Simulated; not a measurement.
## Collinear magnetic orders of Li2CuO2

Aim: find out whether Li2CuO2 carries moments, and which collinear order costs least.

Main program and level: unnamed code; PBE with U = 6 eV on Cu d; plane-wave spin-polarised DFT, collinear, PAW, self-consistent single point; PAW set soft_1.

**What experiment says.**

For Li2CuO2, orthorhombic Immm (polycrystalline, earlier study, 1.5 K), “Oxygen Moment Formation and Canting in Li2CuO2” (2003, arxiv:cond-mat/0308209) quotes earlier work: moment (ordered moment attributed solely to Cu) 0.96 ± 0.04 μB [earlier literature powder value; whole moment attributed to Cu, oxygen moment neglected].

## 1. Starting point

It takes space group Immm (No. 71, orthorhombic). The conventional cell has a = 2.860 Å, b = 3.654 Å, c = 9.377 Å, α = 90.00°, β = 90.00°, γ = 90.00°. Nearest to Li lie 4 O at 1.94 to 1.97 Å. Nearest to Cu lie 4 O at 1.96 Å. Nearest to O lie 4 Li at 1.94 to 1.97 Å and 2 Cu at 1.96 Å. Farther neighbours and most contacts between anions are not listed.

## 2. Start 1: ferro +

The first start has every moment pointing the same way.

input.yaml reads:

```yaml
crystal:
  lattice:
    - [-1.43011, 1.827235, 4.6887]
    - [1.43011, -1.827235, 4.6887]
    - [1.43011, 1.827235, -4.6887]
  atoms:
    - { symbol: Li, position: [0.7869, 0.2869, 0.5] }
    - { symbol: Li, position: [0.2131, 0.7131, 0.5] }
    - { symbol: Cu, position: [0.5, 0.0, 0.5], spin: 1.0 }
    - { symbol: O, position: [0.3577, 0.3577, 0.0] }
    - { symbol: O, position: [0.6423, 0.6423, 0.0] }
magnetization:
  spin_polarized: true
kpoints:
  mp_grid: { grid: [10, 10, 10] }
hamiltonian:
  xc: pbe
  hubbard:
    sites: [{ species: Cu, l: d, u_eff: 6.0 }]
    projectors: ortho-atomic
  pseudopotentials: { kind: paw, paw: { folder: soft_1 } }
scf:
  occupations: { method: fermi_dirac, width: 0.05 }
checkpoint:
  write: ground.run
  compress: false
  write_wavefunctions: false
  write_every: 100000
```

Launch:

```bash
> dft run input.yaml --threads 4 --pin off --max-ram 8192MiB --backend cpu --events-out ev --progress --plain --runs-dir out
```

Numbers of over 12 decimals in the logs are rounded to 6 here.

Output:

```text
basis.fft_grid_basis auto: the FFT boxes are laid along the combinations [[1, 0, 1], [0, 1, 1], [0, 0, 1]] of the cell's own vectors, 3.654, 2.860 and 5.231 Å long. The dense box has 25×20×36 points. Along the cell's own vectors, as sized, it would have 36×36×36, 2.59 times as many. Of the 8 symmetry operations that the crystal satisfies within crystal.symmetry.tolerance (time reversal apart; of a slab, those that ke [...]
Engine: dft, aarch64-unknown-linux-gnu
Pseudopotentials: kind: paw
Pseudopotential: Li, paw, valence charge 3, recommended cutoff 420 eV (normal), soft_1/Li.paw
Pseudopotential: Cu, paw, valence charge 19, recommended cutoff 420 eV (normal), soft_1/Cu.paw
Pseudopotential: O, paw, valence charge 6, recommended cutoff 420 eV (normal), soft_1/O.paw
Functional definition: PBE
  parameter kappa = 0.804
  parameter beta = 0.066725
  exchange = pbe_x(kappa = kappa, mu = beta*pi^2/3)
  correlation = pbe_c(beta = beta)
Crystal: 5 atoms, lattice volume = 49.009 Å³
Basis set: ecut = 420 eV, 949 PW (Γ), FFT grids on a1+a3, a2+a3, a3
Bands: 24, of which v1, the nominal top of the filled ones, is band 19 counted from 1 (18 counted from 0)
Symmetry: 8 space group operations
Space group: Immm (ITA 71), of the structure as read, at distance tolerance 3.7e-5 Å
Magnetic group: BNS 71.533 (UNI 631), of the structure as read, at distance tolerance 3.7e-5 Å
k-points: 171 of 1000
Non-local potential: Li, projectors of the file, l = 0: 3, l = 1: 2, l = 2: 1
Non-local potential: Cu, projectors of the file, l = 0: 3, l = 1: 2, l = 2: 3, l = 3: 1
Non-local potential: O, projectors of the file, l = 0: 2, l = 1: 2, l = 2: 1
PAW form: soft (Blöchl's): semilocal exchange-correlation on the pseudo side does not see the compensation charge
PAW one-centre angular grid: Li, 110 points (default); XC on 96 Gauss nodes
PAW one-centre angular grid: Cu, 590 points (default); XC on 64 Gauss nodes
PAW one-centre angular grid: O, 110 points (default); XC on 64 Gauss nodes
Initial density: superposition of atomic densities (chi_scale 0.1, normalization cell, long waves kept (reshape's long-wave potential 0.11 eV rms))
Starting moments: Σ|m| = 1 μB on 1 of 5 sites
Initial wavefunctions: pseudopotential atomic-orbital guess
Functional: x = pbe(κ = 0.804, μ = 0.219515), c = pbe(β = 0.066725)
SCF iter   1: F=—  HF=-8170.667877 eV  |F-HF|=—  |Δ(HF+E_count)|=         —  Δρ=1.16e-1 (↑2.65e-2 ↓1.16e-1)  dr2=3.99e0  dr2_m=1.49e0  M=0.462 μB ∫|m|=0.491 μB  β_m=0.30  ethr=3.10e-3  ⟨swp⟩=5.0  Hψ=31109  notcnv=0
preconditioner: auto → Kerker (q_TF=auto, 2.603 Å⁻¹)  [metal: Δε(μ)=0.001 eV  Ē_g=13.959 eV  σ=0.050 eV  W_gap=0.00  n_scr=10 (ndim 8)  ℏωp=26.5 eV  f_vac=0.000  D(μ)=2.64/eV (n_scr^D=32)]
spin=Collinear: Kerker preconditioning applied to the charge; magnetization (m = ρ↑ − ρ↓) channel mixes plain (no charge-response kernel on spin).
SCF iter   2: F=—  HF=-8170.045077 eV  |F-HF|=—  |Δ(HF+E_count)|=   6.23e-1  Δρ=3.80e-2 (↑2.70e-2 ↓3.80e-2)  dr2=1.15e0  dr2_m=2.86e-1  M=0.813 μB ∫|m|=0.852 μB  β_m=0.30  ethr=3.10e-3  ⟨swp⟩=2.0  Hψ=17553  notcnv=0  defer=342
SCF iter   3: F=—  HF=-8170.192070 eV  |F-HF|=—  |Δ(HF+E_count)|=   1.47e-1  Δρ=2.51e-2 (↑2.08e-2 ↓2.51e-2)  dr2=9.27e-1  dr2_m=1.11e-1  M=0.931 μB ∫|m|=0.975 μB  β_m=0.30  ethr=3.10e-3  ⟨swp⟩=1.8  Hψ=10960  notcnv=0  defer=341
SCF iter   4: F=—  HF=-8170.365164 eV  |F-HF|=—  |Δ(HF+E_count)|=   1.73e-1  Δρ=1.97e-2 (↑1.67e-2 ↓1.97e-2)  dr2=2.03e-1  dr2_m=6.88e-2  M=0.940 μB ∫|m|=0.992 μB  β_m=0.30  ethr=2.50e-3  ⟨swp⟩=2.6  Hψ=15687  notcnv=0  defer=341
SCF iter   5: F=—  HF=-8170.363176 eV  |F-HF|=—  |Δ(HF+E_count)|=   1.99e-3  Δρ=1.91e-2 (↑1.41e-2 ↓1.91e-2)  dr2=3.71e-1  dr2_m=4.31e-2  M=0.997 μB ∫|m|=1.059 μB  β_m=1.00  ethr=5.47e-4  ⟨swp⟩=2.1  Hψ=17955  notcnv=0  defer=342
SCF iter   6: F=—  HF=-8170.310537 eV  |F-HF|=—  |Δ(HF+E_count)|=   5.26e-2  Δρ=9.88e-3 (↑6.26e-3 ↓9.88e-3)  dr2=4.38e-2  dr2_m=5.92e-3  M=0.999 μB ∫|m|=1.078 μB  β_m=0.30  ethr=5.47e-4  ⟨swp⟩=2.5  Hψ=13859  notcnv=0  defer=342
SCF iter   7: F=—  HF=-8170.370306 eV  |F-HF|=—  |Δ(HF+E_count)|=   5.98e-2  Δρ=3.52e-3 (↑3.52e-3 ↓3.10e-3)  dr2=2.37e-2  dr2_m=4.29e-4  M=1.000 μB ∫|m|=1.083 μB  β_m=1.00  ethr=1.18e-4  ⟨swp⟩=2.0  Hψ=14696  notcnv=0  defer=342
SCF iter   8: F=—  HF=-8170.404884 eV  |F-HF|=—  |Δ(HF+E_count)|=   3.46e-2  Δρ=5.91e-3 (↑1.86e-3 ↓5.91e-3)  dr2=2.11e-2  dr2_m=2.67e-3  M=1.000 μB ∫|m|=1.085 μB  β_m=0.30  ethr=6.40e-5  ⟨swp⟩=2.0  Hψ=13129  notcnv=0  defer=342
SCF iter   9: F=—  HF=-8170.408580 eV  |F-HF|=—  |Δ(HF+E_count)|=   3.70e-3  Δρ=1.34e-3 (↑1.12e-3 ↓1.34e-3)  dr2=2.24e-3  dr2_m=8.84e-5  M=1.000 μB ∫|m|=1.087 μB  β_m=1.00  ethr=5.70e-5  ⟨swp⟩=1.5  Hψ=11082  notcnv=0  defer=340
SCF iter  10: F=—  HF=-8170.419044 eV  |F-HF|=—  |Δ(HF+E_count)|=   1.05e-2  Δρ=4.06e-3 (↑1.38e-3 ↓4.06e-3)  dr2=7.07e-3  dr2_m=9.97e-4  M=1.000 μB ∫|m|=1.089 μB  β_m=1.00  ethr=6.06e-6  ⟨swp⟩=2.0  Hψ=15661  notcnv=0  defer=340
[...]
SCF iter  15: F=—  HF=-8170.433679 eV  |F-HF|=—  |Δ(HF+E_count)|=   4.53e-4  Δρ=3.78e-3 (↑3.24e-3 ↓3.78e-3)  dr2=1.90e-2  dr2_m=3.33e-5  M=1.000 μB ∫|m|=1.087 μB  β_m=0.30  ethr=6.06e-6  ⟨swp⟩=1.0  Hψ=8086  notcnv=0  defer=340
Mixer restart at iter 15: flushing history
spin-set hold released at iteration 15 (site moments contracting): the magnetisation degrees of freedom join the quasi-Newton model from the next iteration; the mixer history was flushed
SCF iter  16: F=—  HF=-8170.431832 eV  |F-HF|=—  |Δ(HF+E_count)|=   1.85e-3  Δρ=1.48e-3 (↑1.48e-3 ↓8.68e-4)  dr2=2.97e-3  dr2_m=5.41e-5  M=1.000 μB ∫|m|=1.086 μB  β_m=0.38  ethr=6.06e-6  ⟨swp⟩=2.0  Hψ=14864  notcnv=0  defer=340
SCF iter  17: F=—  HF=-8170.431596 eV  |F-HF|=—  |Δ(HF+E_count)|=   2.36e-4  Δρ=9.07e-4 (↑9.07e-4 ↓7.26e-4)  dr2=1.73e-3  dr2_m=4.38e-6  M=1.000 μB ∫|m|=1.087 μB  β_m=0.47  ethr=6.06e-6  ⟨swp⟩=1.0  Hψ=9783  notcnv=0  defer=343
SCF iter  18: F=—  HF=-8170.431230 eV  |F-HF|=—  |Δ(HF+E_count)|=   3.66e-4  Δρ=3.27e-4 (↑2.77e-4 ↓3.27e-4)  dr2=2.14e-4  dr2_m=2.42e-6  M=1.000 μB ∫|m|=1.087 μB  β_m=0.73  ethr=4.68e-6  ⟨swp⟩=2.3  Hψ=10496  notcnv=0  defer=343
SCF iter  19: F=—  HF=-8170.431270 eV  |F-HF|=—  |Δ(HF+E_count)|=   4.05e-5  Δρ=2.69e-4 (↑1.08e-4 ↓2.69e-4)  dr2=5.33e-5  dr2_m=7.30e-6  M=1.000 μB ∫|m|=1.087 μB  β_m=0.87  ethr=5.79e-7  ⟨swp⟩=2.0  Hψ=11442  notcnv=0  defer=343
SCF iter  20: F=—  HF=-8170.431275 eV  |F-HF|=—  |Δ(HF+E_count)|=   4.08e-6  Δρ=6.34e-5 (↑6.34e-5 ↓4.94e-5)  dr2=4.46e-6  dr2_m=5.23e-7  M=1.000 μB ∫|m|=1.087 μB  β_m=0.84  ethr=1.44e-7  ⟨swp⟩=2.2  Hψ=11766  notcnv=0  defer=343
SCF iter  21: F=—  HF=-8170.431276 eV  |F-HF|=—  |Δ(HF+E_count)|=   1.11e-6  Δρ=2.08e-5 (↑2.08e-5 ↓2.07e-5)  dr2=1.51e-6  dr2_m=5.36e-8  M=1.000 μB ∫|m|=1.087 μB  β_m=0.92  ethr=1.20e-8  ⟨swp⟩=2.0  Hψ=13151  notcnv=0  defer=343
SCF iter  22: F=—  HF=-8170.431276 eV  |F-HF|=—  |Δ(HF+E_count)|=   2.97e-8  Δρ=7.84e-6 (↑5.37e-6 ↓7.84e-6)  dr2=1.36e-7  dr2_m=2.63e-9  M=1.000 μB ∫|m|=1.087 μB  β_m=0.96  ethr=4.07e-9  ⟨swp⟩=2.0  Hψ=12072  notcnv=0  defer=343
SCF iter  23: F=-8170.431276 eV  HF=-8170.431276 eV  |F-HF|=5.13e-9  |Δ(HF+E_count)|=   2.78e-8  Δρ=3.65e-6 (↑2.18e-6 ↓3.65e-6)  dr2=2.49e-8  dr2_m=1.10e-9  M=1.000 μB ∫|m|=1.087 μB  ethr=2.70e-10  ⟨swp⟩=2.0  Hψ=15903  notcnv=0
SCF 1 converged in 23 iterations: F = -8170.431276 eV  dr2 = 2.49e-8
  greatest PAW one-centre occupation: 1.000 electrons in one spin orbital (limit 2), on the Li atom at site 1 (counted from 0), in its partial waves of l = 0
SCF converged after 23 iterations
Magnetization: 1.0000 μB (19.0000 up, 18.0000 down)
Absolute magnetization: 1.0747 μB (∫|ρ↑−ρ↓|, with the PAW one-centre terms)
Spin contamination: 0.0014 ħ² per cell (⟨S²⟩ above its minimum at these occupations)
Per-site moments (μB) at R_I (Å): [(0.00511256, 0.801947), (0.00511256, 0.801947), (0.598912, 0.806841), (0.179763, 0.801947), (0.179763, 0.801947)]
Free energy (F): -8170.431276 eV
Harris-Foulkes:  -8170.431276 eV  (|F-HF|=5.13e-9)
Internal energy: -8170.431273 eV  (E = F + TS)
E sigma→0 (E₀):  -8170.431274 eV
Entropy (-TS):   -0.000003 eV (-0.001 meV/atom)
Fermi energy:    6.948092 eV
--- Per-component energies (eV) ---
  E_band       = -730.283870
  E_kinetic    = 631.018238
  E_local      = -7110.077071  (includes V_loc(G=0)·N_el)
  E_nonlocal   = 954.559080
  E_hartree    = 2985.260749
  E_xc         = -230.941724
  E_vxc        = -295.981775  (∫ρ·V_xc dr)
  E_hubbard    = 0.914358  (on-site DFT+U / exact-exchange correction)
  E_vhub       = -26.396113  (the Hubbard potential's part of the band-sum identity)
  E_paw        = -2184.228847  (= ΣΔE_a)
  E_vpaw       = -853.929927  (= ΣTr[D̂ρ^β])
  E_aug_tail   = 0.003127  (compensation charges beyond the density's cutoff)
  E_ewald      = -3216.939185
  E_smearing   = -0.000003  (= −TS)
  E_closure    = 0.000000  (closes the sum)
  Σ components = -8170.431276   (vs F -8170.431276, Δ=0.00e0)
Occupation matrices written to <dir>
```

Run time: 8.5 s. Hardware: 4 threads of Arm Neoverse V2, shared host; peak memory 0.69 GiB.

Site moment by atom:

| atom | site moment (μB) |
| --- | --- |
| Li1 | 0.005 |
| Li2 | 0.005 |
| Cu3 | 0.599 |
| O4 | 0.180 |
| O5 | 0.180 |

The run ends ferromagnetic, with moments up to 0.599 μB.

## 3. Run 2 (antiferro q=(1/2,1/2,1/2) +−)

Wavevectors q are in fractions of the reciprocal vectors of the first cell as typed.

Now an order with opposed moments, at the same cutoff and smearing.

To compare like with like, the orbital state of the lowest run so far is carried over.

The cell is doubled to 10 atoms to hold this order.

input.yaml reads:

```yaml
crystal:
  lattice:
    - [-2.86022, 3.65447, 9.3774]
    - [0.0, 0.0, 9.3774]
    - [0.0, 3.65447, 0.0]
  atoms:
    - { symbol: Li, position: [0.0, 0.2869, 0.5] }
    - { symbol: Li, position: [0.5, 0.2869, 0.5] }
    - { symbol: Li, position: [0.5, 0.7131, 0.5] }
    - { symbol: Li, position: [0.0, 0.7131, 0.5] }
    - { symbol: Cu, position: [0.0, 0.0, 0.5], spin: 1.0 }
    - { symbol: Cu, position: [0.5, 0.0, 0.5], spin: -1.0 }
    - { symbol: O, position: [0.0, 0.3577, 0.0] }
    - { symbol: O, position: [0.5, 0.3577, 0.0] }
    - { symbol: O, position: [0.0, 0.6423, 0.0] }
    - { symbol: O, position: [0.5, 0.6423, 0.0] }
magnetization:
  spin_polarized: true
kpoints:
  mp_grid: { grid: [5, 10, 10] }
hamiltonian:
  xc: pbe
  hubbard:
    occupation_matrices:
      a2_more:
        matrix:
          - [0.9956, 0.0, 0.0, -0.0062, 0.0]
          - [0.0, 0.9946, 0.0, 0.0, 0.0]
          - [0.0, 0.0, 0.998, 0.0, 0.0]
          - [-0.0062, 0.0, 0.0, 0.9825, 0.0]
          - [0.0, 0.0, 0.0, 0.0, 0.998]
      a2_less:
        matrix:
          - [0.995, 0.0, 0.0, -0.0074, 0.0]
          - [0.0, 0.4652, 0.0, 0.0, 0.0]
          - [0.0, 0.0, 0.998, 0.0, 0.0]
          - [-0.0074, 0.0, 0.0, 0.9799, 0.0]
          - [0.0, 0.0, 0.0, 0.0, 0.998]
    sites:
      - { site: 4, l: d, u_eff: 6.0, starting_ns: [{ spin: up, occupation_matrix: a2_more }, { spin: down, occupation_matrix: a2_less }] }
      - { site: 5, l: d, u_eff: 6.0, starting_ns: [{ spin: up, occupation_matrix: a2_less }, { spin: down, occupation_matrix: a2_more }] }
    projectors: ortho-atomic
  pseudopotentials: { kind: paw, paw: { folder: soft_1 } }
scf:
  occupations: { method: fermi_dirac, width: 0.05 }
  lower_state_search: "off"
checkpoint:
  write: ground.run
  compress: false
  write_wavefunctions: false
  write_every: 100000
```

Output:

```text
[...]
Crystal: 10 atoms, lattice volume = 98.018 Å³
Basis set: ecut = 420 eV, 1903 PW (Γ)
Bands: 48, of which v1, the nominal top of the filled ones, is band 37 counted from 1 (36 counted from 0)
Symmetry: 8 space group operations
[...]
k-points: 108 of 500
[...]
Starting moments: Σ|m| = 2 μB on 2 of 10 sites
Starting magnetic order: antiferromagnet; a translation exchanges its spin sublattices: spin-degenerate at every k-point
[...]
SCF iter   1: F=—  HF=-16341.597641 eV  |F-HF|=—  |Δ(HF+E_count)|=         —  Δρ=5.51e-2 (↑5.51e-2 ↓5.51e-2)  dr2=5.00e0  dr2_m=1.00e0  M=0.000 μB ∫|m|=1.929 μB  β_m=0.30  ethr=3.10e-3  ⟨swp⟩=5.6  Hψ=17890  notcnv=0  defer=111
[...]
spin=Collinear: Resta preconditioning applied to the charge; magnetization (m = ρ↑ − ρ↓) channel mixes plain (no charge-response kernel on spin).
SCF iter   2: F=—  HF=-16340.872467 eV  |F-HF|=—  |Δ(HF+E_count)|=   7.25e-1  Δρ=2.95e-2 (↑2.95e-2 ↓2.95e-2)  dr2=2.53e0  dr2_m=3.27e-1  M=0.000 μB ∫|m|=2.015 μB  β_m=0.30  ethr=3.10e-3  ⟨swp⟩=2.0  Hψ=9004  notcnv=0  defer=480
[...]
SCF iter  14: F=-16340.873382 eV  HF=-16340.873382 eV  |F-HF|=1.43e-8  |Δ(HF+E_count)|=   4.39e-7  Δρ=5.11e-6 (↑5.11e-6 ↓5.11e-6)  dr2=9.82e-8  dr2_m=1.08e-9  M=0.000 μB ∫|m|=2.125 μB  ethr=1.35e-10  ⟨swp⟩=2.5  Hψ=9800  notcnv=0
SCF 1 converged in 14 iterations: F = -16340.873382 eV  dr2 = 9.82e-8
[...]
SCF converged after 14 iterations
Magnetization: 0.0000 μB (37.0000 up, 37.0000 down)
Absolute magnetization: 2.1005 μB (∫|ρ↑−ρ↓|, with the PAW one-centre terms)
[...]
Per-site moments (μB) at R_I (Å): [(0.00539857, 0.801947), (-0.00539857, 0.801947), (-0.00539857, 0.801947), (0.00539857, 0.801947), (0.593696, 0.806841), (-0.593696, 0.806841), (-0.170914, 0.801947), (0.170914, 0.801947), (-0.170914, 0.801947), (0.170914, 0.801947)]
Free energy (F): -16340.873382 eV
[...]
Internal energy: -16340.873381 eV  (E = F + TS)
E sigma→0 (E₀):  -16340.873382 eV
Entropy (-TS):   -0.000000 eV (-0.000 meV/atom)
Fermi energy:    6.983626 eV
[...]
--- Specified on-site occupations, and those of the state reported ---
  electrons in the specified blocks: 18.8096 specified, 18.8218 found
  site 5 (l=d) ↑: largest change of an orbital's occupation 0.0032; electrons 4.4361 specified, 4.4414 found; spectral distance 0.0035
  site 4 (l=d) ↓: largest change of an orbital's occupation 0.0032; electrons 4.4361 specified, 4.4414 found; spectral distance 0.0035
[...]
Occupation matrices written to <dir>
```

Run time: 9.6 s. Hardware: 4 threads; peak memory 1.1 GiB.

Site moment by atom:

| atom | site moment (μB) |
| --- | --- |
| Li1 | 0.005 |
| Li2 | -0.005 |
| Li3 | -0.005 |
| Li4 | 0.005 |
| Cu5 | 0.594 |
| Cu6 | -0.594 |
| O7 | -0.171 |
| O8 | 0.171 |
| O9 | -0.171 |
| O10 | 0.171 |

The run ends antiferromagnetic, with moments up to 0.594 μB, 1.08 meV an atom below the first run in free energy.

## 4. Run 3 (antiferro q=(0,1/2,0) +−)

A self-consistent run from these starting moments shows which magnetic state they lead to.

To compare like with like, the orbital state of the lowest run so far is carried over.

This order needs a doubled cell of 10 atoms.

This run holds the same structure in another cell (a 10.463 → 5.231 Å, b 9.377 → 10.463 Å, c 3.654 → 5.231 Å, α 90.0 → 148.3°, β 69.6 → 139.1°, γ 26.3 → 52.7°).

input.yaml reads:

```yaml
crystal:
  lattice:
    - [-1.43011, 1.827235, 4.6887]
    - [2.86022, -3.65447, 9.3774]
    - [1.43011, 1.827235, -4.6887]
  atoms:
    - { symbol: Li, position: [0.7869, 0.14345, 0.5] }
    - { symbol: Li, position: [0.7869, 0.64345, 0.5] }
    - { symbol: Li, position: [0.2131, 0.35655, 0.5] }
    - { symbol: Li, position: [0.2131, 0.85655, 0.5] }
    - { symbol: Cu, position: [0.5, 0.0, 0.5], spin: 1.0 }
    - { symbol: Cu, position: [0.5, 0.5, 0.5], spin: -1.0 }
    - { symbol: O, position: [0.3577, 0.17885, 0.0] }
    - { symbol: O, position: [0.3577, 0.67885, 0.0] }
    - { symbol: O, position: [0.6423, 0.32115, 0.0] }
    - { symbol: O, position: [0.6423, 0.82115, 0.0] }
magnetization:
  spin_polarized: true
kpoints:
  mp_grid: { grid: [10, 5, 10] }
hamiltonian:
  xc: pbe
  hubbard:
    occupation_matrices:
      a2_more:
        matrix:
          - [0.9955, 0.0, 0.0, -0.0062, 0.0]
          - [0.0, 0.9941, 0.0, 0.0, 0.0]
          - [0.0, 0.0, 0.998, 0.0, 0.0]
          - [-0.0062, 0.0, 0.0, 0.9824, 0.0]
          - [0.0, 0.0, 0.0, 0.0, 0.998]
      a2_less:
        matrix:
          - [0.995, 0.0, 0.0, -0.0073, 0.0]
          - [0.0, 0.4684, 0.0, 0.0, 0.0]
          - [0.0, 0.0, 0.998, 0.0, 0.0]
          - [-0.0073, 0.0, 0.0, 0.9798, 0.0]
          - [0.0, 0.0, 0.0, 0.0, 0.998]
    sites:
      - { site: 4, l: d, u_eff: 6.0, starting_ns: [{ spin: up, occupation_matrix: a2_more }, { spin: down, occupation_matrix: a2_less }] }
      - { site: 5, l: d, u_eff: 6.0, starting_ns: [{ spin: up, occupation_matrix: a2_less }, { spin: down, occupation_matrix: a2_more }] }
    projectors: ortho-atomic
  pseudopotentials: { kind: paw, paw: { folder: soft_1 } }
scf:
  occupations: { method: fermi_dirac, width: 0.05 }
  lower_state_search: "off"
checkpoint:
  write: ground.run
  compress: false
  write_wavefunctions: false
  write_every: 100000
```

Output:

```text
[...]
Crystal: 10 atoms, lattice volume = 98.018 Å³
Basis set: ecut = 420 eV, 1917 PW (Γ), FFT grids on a1+a3, a2+2a3, a3
Bands: 48, of which v1, the nominal top of the filled ones, is band 37 counted from 1 (36 counted from 0)
Symmetry: 4 space group operations
[...]
k-points: 141 of 500
[...]
Starting moments: Σ|m| = 2 μB on 2 of 10 sites
[...]
Free energy (F): -16340.849510 eV
[...]
Internal energy: -16340.849509 eV  (E = F + TS)
E sigma→0 (E₀):  -16340.849509 eV
Entropy (-TS):   -0.000000 eV (-0.000 meV/atom)
Fermi energy:    6.846666 eV
[...]
--- Specified on-site occupations, and those of the state reported ---
  electrons in the specified blocks: 18.8144 specified, 18.8126 found
[...]
Occupation matrices written to <dir>
[key lines of the parts left out:]
SCF converged after 14 iterations
Magnetization: 0.0000 μB (37.0000 up, 37.0000 down)
```

Wall time 12 s (4 threads); peak memory 1.2 GiB.

Site moment by atom:

| atom | site moment (μB) |
| --- | --- |
| Li1 | -0.006 |
| Li2 | 0.006 |
| Li3 | 0.006 |
| Li4 | -0.006 |
| Cu5 | 0.600 |
| Cu6 | -0.600 |
| O7 | -0.003 |
| O8 | 0.003 |
| O9 | 0.003 |
| O10 | -0.003 |

The run ends antiferromagnetic, with moments up to 0.600 μB, 1.30 meV an atom above the first run in free energy.

[end of part 1 of 2]

[Logs and program files are shortened in this print: banners, set-up blocks, solver, clock and traceback lines can be left out without a mark of their own.]

[Logs are printed without paths, hosts, clocks, repeated set-up lines and the standing remarks that a program may print on its own settings, such as how far it seeks lower states.]

[Hosts, paths, dates, database ids (printed as entryN), source tags and the programs' standing remarks are cut or masked in the printed files.]

[Where a cell is said to come from a database of computed structures, the database is the Materials Project.]
